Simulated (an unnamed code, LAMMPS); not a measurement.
**Hybrid functionals on glassy 29TiO2-71Al2O3 (mol %) (137 atoms)**

Wanted: a ladder of functionals for glassy 29TiO2-71Al2O3 (mol %) (137 atoms) at one geometry.

Program: the unnamed code. Level of theory: Kohn-Sham DFT, PBE, PAW (set soft_2), plane waves. Results are calculated unless marked as measured.

### 1. Set-up

The cell holds 137 atoms: 9 Ti, 44 Al and 84 O. Cell: a = 11.513 Å, b = 11.513 Å, c = 11.513 Å, α = 90.0°, β = 90.0°, γ = 90.0°. 137 atoms (9 Ti, 44 Al, 84 O) placed at random at 3.12 g/cm³, melted at 4000 K for 10 ps at fixed volume with the Morse and Coulomb pair potential with partial charges (Pedone, Malavasi, Menziani, Cormack and Segre, J. Phys. Chem. B 110, 11780 (2006)). Quenched from 4000 K to 300 K at 300 K/ps and fixed volume, held 10 ps at zero pressure.

Before any run, some limits are plain. The quench rate of 300 K/ps is orders of magnitude faster than experiment, which tends to freeze in extra defects. The network of bonds at the start is that of the classical potential that made the cell, and needn't be the one that DFT or experiment would give. Sampling is at Γ alone, for a cell whose shortest periodic width is 12 Å.

### 2. How the cell was made

A classical potential supplies the starting structure, since it reaches far longer times than DFT.

This step: classical MD, Morse and Coulomb pair potential with partial charges (Pedone, Malavasi, Menziani, Cormack and Segre, J. Phys. Chem. B 110, 11780 (2006)) (LAMMPS 22 Jul 2025 - Update 4).

in.lmp

```
# melt-quench of Ti9Al44O84
units metal
atom_style charge
boundary p p p
region box block 0 11.6433 0 11.6433 0 11.6433
create_box 3 box
mass 1 47.8670   # Ti
mass 2 26.9815   # Al
mass 3 15.9990   # O
create_atoms 1 random 9 154481 NULL overlap 1.5 maxtry 2000
create_atoms 2 random 44 154488 NULL overlap 1.5 maxtry 2000
create_atoms 3 random 84 154495 NULL overlap 1.5 maxtry 2000
pair_style hybrid/overlay pedone 5.5 coul/long 8.0
pair_coeff * * coul/long
pair_coeff 1 3 pedone 0.024235 2.254703 2.708943 1   # Ti-O
pair_coeff 2 3 pedone 0.361581 1.900442 2.164818 0.9   # Al-O
pair_coeff 3 3 pedone 0.042395 1.379316 3.618701 22   # O-O
set type 1 charge 2.4
set type 2 charge 1.8
set type 3 charge -1.2
kspace_style pppm 1.0e-4
neigh_modify delay 0 every 1 check yes
thermo_style custom step time temp pe press density
thermo_modify norm yes
timestep 0.002
thermo 100
min_style cg
minimize 1e-4 1e-4 200 2000
reset_timestep 0
velocity all create 4000 154482 mom yes dist gaussian
fix lim all nve/limit 0.05
fix lan all langevin 4000 4000 0.2 154483 zero yes
thermo 500
run 1000 post no
# [... 7 lines left out ...]
fix md all nvt temp 4000 300 0.2
run 6167 post no
unfix md
thermo 1666
fix md all npt temp 300 300 0.2 iso 0 0 2
run 5000 post no
unfix md
write_dump all custom glass.dump id type xs ys zs modify sort id
```

Command:

```console
$ lmp -in in.lmp -log none -nocite
```

Numbers of over 12 decimals in the logs are rounded to 6 here.

Log:

```text
LAMMPS (22 Jul 2025 - Update 4)
Created orthogonal box = (0 0 0) to (11.6433 11.6433 11.6433)
Created 9 atoms
Created 44 atoms
Created 84 atoms
PPPM initialization ...
  G vector (1/distance) = 0.37625648
  grid = 12 12 12
  estimated relative force accuracy = 7.859375e-05
   Step          Time           Temp          PotEng         Press         Density
         0   0              0             -2.6549294      907082.73      3.1159603
        77   0.154          0             -13.812927     -26997.849      3.1159603
Minimization stats:
  Stopping criterion = energy tolerance
[... 17 lines left out ...]
[... 1 line left out ...]
   Step          Time           Temp          PotEng         Press         Density
[... 12 lines left out ...]
   Step          Time           Temp          PotEng         Press         Density
[... 1 line left out ...]
     13328   26.656         264.22732     -13.898763      7113.5791      3.2503856
     14994   29.988         297.88878     -13.899389      7164.2334      3.2397078
     16660   33.32          319.56468     -13.903         12437.681      3.272888
     17167   34.334         295.57701     -13.902079     -7207.7481      3.2227052
```

### 3. Plane-wave single point

The first run fixes the reference, at a cutoff of 420 eV.

input.yaml

```yaml
crystal:
  lattice:
    - [11.5133, 0.0, 0.0]
    - [0.0, 11.5133, 0.0]
    - [0.0, 0.0, 11.5133]
  atoms:
    - { symbol: Ti, position: [0.46225, 0.16591, 0.71364] }
    - { symbol: Ti, position: [0.07453, 0.07984, 0.13007] }
    - { symbol: Ti, position: [0.12946, 0.84055, 0.45776] }
    - { symbol: Ti, position: [0.63302, 0.33701, 0.2415] }
    - { symbol: Ti, position: [0.65625, 0.8154, 0.77732] }
    - { symbol: Ti, position: [0.9671, 0.55286, 0.03583] }
    - { symbol: Ti, position: [0.77369, 0.89527, 0.14337] }
    - { symbol: Ti, position: [0.25049, 0.10764, 0.52824] }
    - { symbol: Ti, position: [0.88852, 0.0115, 0.5511] }
    - { symbol: Al, position: [0.45224, 0.52451, 0.06444] }
    - { symbol: Al, position: [0.47922, 0.01566, 0.3888] }
    - { symbol: Al, position: [0.87008, 0.21316, 0.92272] }
    - { symbol: Al, position: [0.71389, 0.09484, 0.77032] }
    - { symbol: Al, position: [0.2002, 0.24192, 0.30456] }
    - { symbol: Al, position: [0.19058, 0.41333, 0.47505] }
    - { symbol: Al, position: [0.86488, 0.63762, 0.67581] }
    - { symbol: Al, position: [0.98166, 0.73213, 0.2328] }
    - { symbol: Al, position: [0.22702, 0.26069, 0.98823] }
    - { symbol: Al, position: [0.60932, 0.29536, 0.94211] }
    - { symbol: Al, position: [0.71198, 0.46081, 0.54253] }
    - { symbol: Al, position: [0.8799, 0.92011, 0.87068] }
    - { symbol: Al, position: [0.0806, 0.07688, 0.83543] }
    - { symbol: Al, position: [0.83679, 0.80344, 0.41486] }
    - { symbol: Al, position: [0.19268, 0.46801, 0.18606] }
    - { symbol: Al, position: [0.32714, 0.70014, 0.29981] }
    - { symbol: Al, position: [0.57869, 0.07398, 0.15406] }
    - { symbol: Al, position: [0.56663, 0.7184, 0.03486] }
    - { symbol: Al, position: [0.21286, 0.60594, 0.9113] }
    - { symbol: Al, position: [0.5924, 0.22879, 0.48282] }
    - { symbol: Al, position: [0.39928, 0.39296, 0.34007] }
    - { symbol: Al, position: [0.63322, 0.8418, 0.50391] }
    - { symbol: Al, position: [0.59254, 0.60829, 0.37984] }
    [... 99 atom lines left out ...]
    - { symbol: O, position: [0.45734, 0.6426, 0.34736] }
    - { symbol: O, position: [0.95439, 0.94111, 0.68516] }
    - { symbol: O, position: [0.50328, 0.25337, 0.83306] }
    - { symbol: O, position: [0.88555, 0.3167, 0.80706] }
    - { symbol: O, position: [0.58082, 0.52796, 0.51719] }
    - { symbol: O, position: [0.79461, 0.7398, 0.75337] }
kpoints:
  mp_grid: { grid: [1, 1, 1] }
hamiltonian:
  xc: pbe
scf:
  occupations: { method: gaussian, width: 0.025 }
output:
  forces: true
  stress: true
  populations: true
  dos:
    method: { smearing: { sigma: 0.08 } }
    de: 0.1
    projected: { site_lists: { Al: [Al], O: [O], Ti: [Ti] } }
  eigenvalues: true
  write_density: true
  write_potential: true
  volumetric_format: npy
```

Command:

```console
$ dft run input.yaml --threads 4 --pin off --max-ram 8192MiB --backend cpu --events-out ev --progress --plain --runs-dir out
```

Log:

```text
Engine: dft, x86_64-unknown-linux-gnu
Pseudopotentials: kind: paw
Pseudopotential: Ti, paw, valence charge 12, recommended cutoff 420 eV (normal), Ti.paw
Pseudopotential: Al, paw, valence charge 3, recommended cutoff 420 eV (normal), Al.paw
Pseudopotential: O, paw, valence charge 6, recommended cutoff 420 eV (normal), O.paw
[... 5 lines on functional and potentials left out ...]
Crystal: 137 atoms, lattice volume = 1526.158 Å³
Basis set: ecut = 420 eV, 29855 PW (Γ), exchange–correlation on 160×160×160 points (8 copies of the dense FFT grid, shifted against one another)
Bands: 509, of which v1, the nominal top of the filled ones, is band 372 counted from 1 (371 counted from 0)
Symmetry: 1 space group operations
Space group: P1 (ITA 1), of the structure as read, at distance tolerance 1.2e-4 Å
k-points: 1
[... 7 lines on functional and potentials left out ...]
Initial density: superposition of atomic densities (neutral atoms: chi_scale 0, normalization atom), corrected by the library's trained network
Initial wavefunctions: pseudopotential atomic-orbital guess
Functional: x = pbe(κ = 0.804, μ = 0.219515), c = pbe(β = 0.066725)
SCF iter   1: F=—  HF=-93983.271162 eV  |F-HF|=—  |Δ(HF+E_count)|=         —  Δρ=3.58e-3  dr2=2.50e-1  ethr=1.77e-3  ⟨swp⟩=6.0  Hψ=2207  notcnv=0  defer=29
preconditioner: auto → Resta (q_TF=auto, 2.420 Å⁻¹)  ε∞=4.1  [insulator: Δε(μ)=2.523 eV  Ē_g=13.886 eV  σ=0.025 eV  W_gap=1.00  n_scr=364 (ndim 8)  ℏωp=24.6 eV  f_vac=0.044  D(μ)=0.00/eV (n_scr^D=0)  ε∞_Penn≈4.1]
SCF iter   2: F=—  HF=-93983.236959 eV  |F-HF|=—  |Δ(HF+E_count)|=   3.42e-2  Δρ=1.83e-3  dr2=5.28e-2  ethr=3.36e-5  ⟨swp⟩=2.0  Hψ=847  notcnv=0  defer=129
SCF iter   3: F=—  HF=-93983.236534 eV  |F-HF|=—  |Δ(HF+E_count)|=   4.25e-4  Δρ=9.35e-4  dr2=2.11e-2  ethr=7.09e-6  ⟨swp⟩=3.0  Hψ=665  notcnv=0  defer=129
SCF iter   4: F=—  HF=-93983.235207 eV  |F-HF|=—  |Δ(HF+E_count)|=   1.33e-3  Δρ=4.82e-4  dr2=4.71e-3  ethr=2.83e-6  ⟨swp⟩=3.0  Hψ=736  notcnv=0  defer=129
SCF iter   5: F=—  HF=-93983.234579 eV  |F-HF|=—  |Δ(HF+E_count)|=   6.28e-4  Δρ=1.97e-4  dr2=6.15e-4  ethr=6.32e-7  ⟨swp⟩=3.0  Hψ=734  notcnv=0  defer=129
SCF iter   6: F=—  HF=-93983.234661 eV  |F-HF|=—  |Δ(HF+E_count)|=   8.23e-5  Δρ=1.02e-4  dr2=1.50e-4  ethr=8.27e-8  ⟨swp⟩=2.0  Hψ=733  notcnv=0  defer=129
SCF iter   7: F=—  HF=-93983.234677 eV  |F-HF|=—  |Δ(HF+E_count)|=   1.54e-5  Δρ=3.75e-5  dr2=2.42e-5  ethr=2.01e-8  ⟨swp⟩=2.0  Hψ=743  notcnv=0  defer=129
SCF iter   8: F=—  HF=-93983.234782 eV  |F-HF|=—  |Δ(HF+E_count)|=   1.05e-4  Δρ=2.05e-5  dr2=6.70e-6  ethr=3.26e-9  ⟨swp⟩=2.0  Hψ=881  notcnv=0  defer=129
SCF iter   9: F=—  HF=-93983.234784 eV  |F-HF|=—  |Δ(HF+E_count)|=   2.32e-6  Δρ=9.71e-6  dr2=1.52e-6  ethr=9.00e-10  ⟨swp⟩=2.0  Hψ=752  notcnv=0  defer=129
SCF iter  10: F=—  HF=-93983.234785 eV  |F-HF|=—  |Δ(HF+E_count)|=   6.78e-7  Δρ=4.65e-6  dr2=3.94e-7  ethr=2.04e-10  ⟨swp⟩=2.0  Hψ=743  notcnv=0  defer=129
SCF iter  11: F=-93983.234785 eV  HF=-93983.234785 eV  |F-HF|=1.99e-8  |Δ(HF+E_count)|=   1.31e-7  Δρ=1.84e-6  dr2=5.21e-8  ethr=1.34e-11  ⟨swp⟩=15.0  Hψ=4218  notcnv=0
SCF 1 converged in 11 iterations: F = -93983.234785 eV  dr2 = 5.21e-8
  greatest PAW one-centre occupation: 0.999 electrons in one spin orbital (limit 2), on the Ti atom at site 5 (counted from 0), in its partial waves of l = 0
SCF converged after 11 iterations
Free energy (F): -93983.234785 eV
Harris-Foulkes:  -93983.234785 eV  (|F-HF|=1.99e-8)
Internal energy: -93983.234785 eV  (E = F + TS)
E sigma→0 (E₀):  -93983.234785 eV
Fermi energy:    6.958085 eV
--- Per-component energies (eV) ---
  E_band       = -3109.869193
  E_kinetic    = 18600.477540
  E_local      = -48808.506664  (includes V_loc(G=0)·N_el)
  E_nonlocal   = 4510.379418
  E_hartree    = 18877.962086
  E_xc         = -8932.054313
  E_vxc        = -10421.132492  (∫ρ·V_xc dr)
  E_paw        = -43323.031983  (= ΣΔE_a)
  E_vpaw       = -4747.219357  (= ΣTr[D̂ρ^β])
  E_aug_tail   = 0.212624  (compensation charges beyond the density's cutoff)
  E_ewald      = -34908.673493
  E_smearing   = -0.000000  (= −TS)
  E_closure    = 0.000000  (closes the sum)
  Σ components = -93983.234785   (vs F -93983.234785, Δ=0.00e0)
--- Forces (eV/Å), atoms counted from 1 ---
  atom   1  Ti     0.95196332     0.56482091    -2.28077793
  atom   2  Ti    -0.79213786    -0.95923458    -0.92853137
  atom   3  Ti    -1.20131269     0.41729485     1.79368781
  atom   4  Ti     0.13829147    -0.18814296    -0.73009019
  atom   5  Ti     1.24548697    -1.80452350    -0.80349669
  atom   6  Ti     0.84137109    -1.60924635    -2.36267742
  atom   7  Ti    -0.15096007    -0.83086548    -0.75461269
  atom   8  Ti     0.04055780    -0.71040529     0.04463531
  atom   9  Ti    -0.34304763    -1.26516766    -1.04270321
  atom  10  Al     0.08353233    -1.22840745     0.49325894
  atom  11  Al     2.09674154     0.04489136    -1.12163589
  atom  12  Al     0.12933086    -0.01376098     1.27203991
  atom  13  Al     2.30792856     0.35987081     0.18574464
  atom  14  Al    -0.89908455    -0.53864008    -0.02606625
[...]
atom 136  O     -0.43844244     0.41392061    -0.35378637
  atom 137  O     -0.54443207     0.70670652     1.57718434
  max |Σ_I F_I| component: 7.86e-5 eV/Å
--- Stress (GPa, compression-positive) ---
       13.616537       2.237410      -0.118992
        2.237412       8.918059       0.031587
       -0.118986       0.031590      11.171464
  P = ⅓ Tr σ = 11.2354 GPa (112.354 kbar)
--- Band table (eV) ---
  k-point 0: bands = ["-51.2866", "-50.9404", "-50.8389", "-50.7530", [... 493 levels ...], "15.7542", "15.7855", "15.8719", "15.8809", "15.9063", "15.9869", "16.0210", "16.0271", "16.0757", "16.1110", "16.1314", "16.1797"]
--- Löwdin populations: 137 sites ---
  site symbol       q [e]
     0     Ti     10.5961
     1     Ti     10.5333
     2     Ti     10.5363
[...]
136      O      6.7208
  spilling = 0.007108 (of n_electrons = 744.000000)
```

The job ended after 29 s (4 threads of AMD EPYC 7R43, shared host; peak memory 2.4 GiB).

Reading the cycles: dr2 is the Hartree energy of the density residual (eV), the measure of convergence; HF is the Harris–Foulkes estimate of the energy, which meets the free energy F at convergence.

Read from the output:

| Property | Result |
| --- | --- |
| free energy | -93983.2348 eV |
| free energy per atom | -686.0090 eV/atom |
| SCF cycles | 11 |
| pressure | 11.24 GPa |
| r.m.s. force component | 0.9276 eV/Å |
| longest force | 3.499 eV/Å |
| Fermi energy | 6.958 eV |
| gap (highest filled to lowest empty level) | 2.434 eV |
| spilling of the projection | 0.007108 |

The r.m.s. force component of 0.93 eV/Å and the pressure of 11 GPa set the scale for the differences below.

(Part 1 of 3 ends here.)

[Logs are printed without paths, hosts, clocks, repeated set-up lines and the standing remarks that a program may print on its own settings, such as how far it seeks lower states.]

[Hosts, paths, dates, database ids (printed as entryN), source tags and the programs' standing remarks are cut or masked in the printed files.]
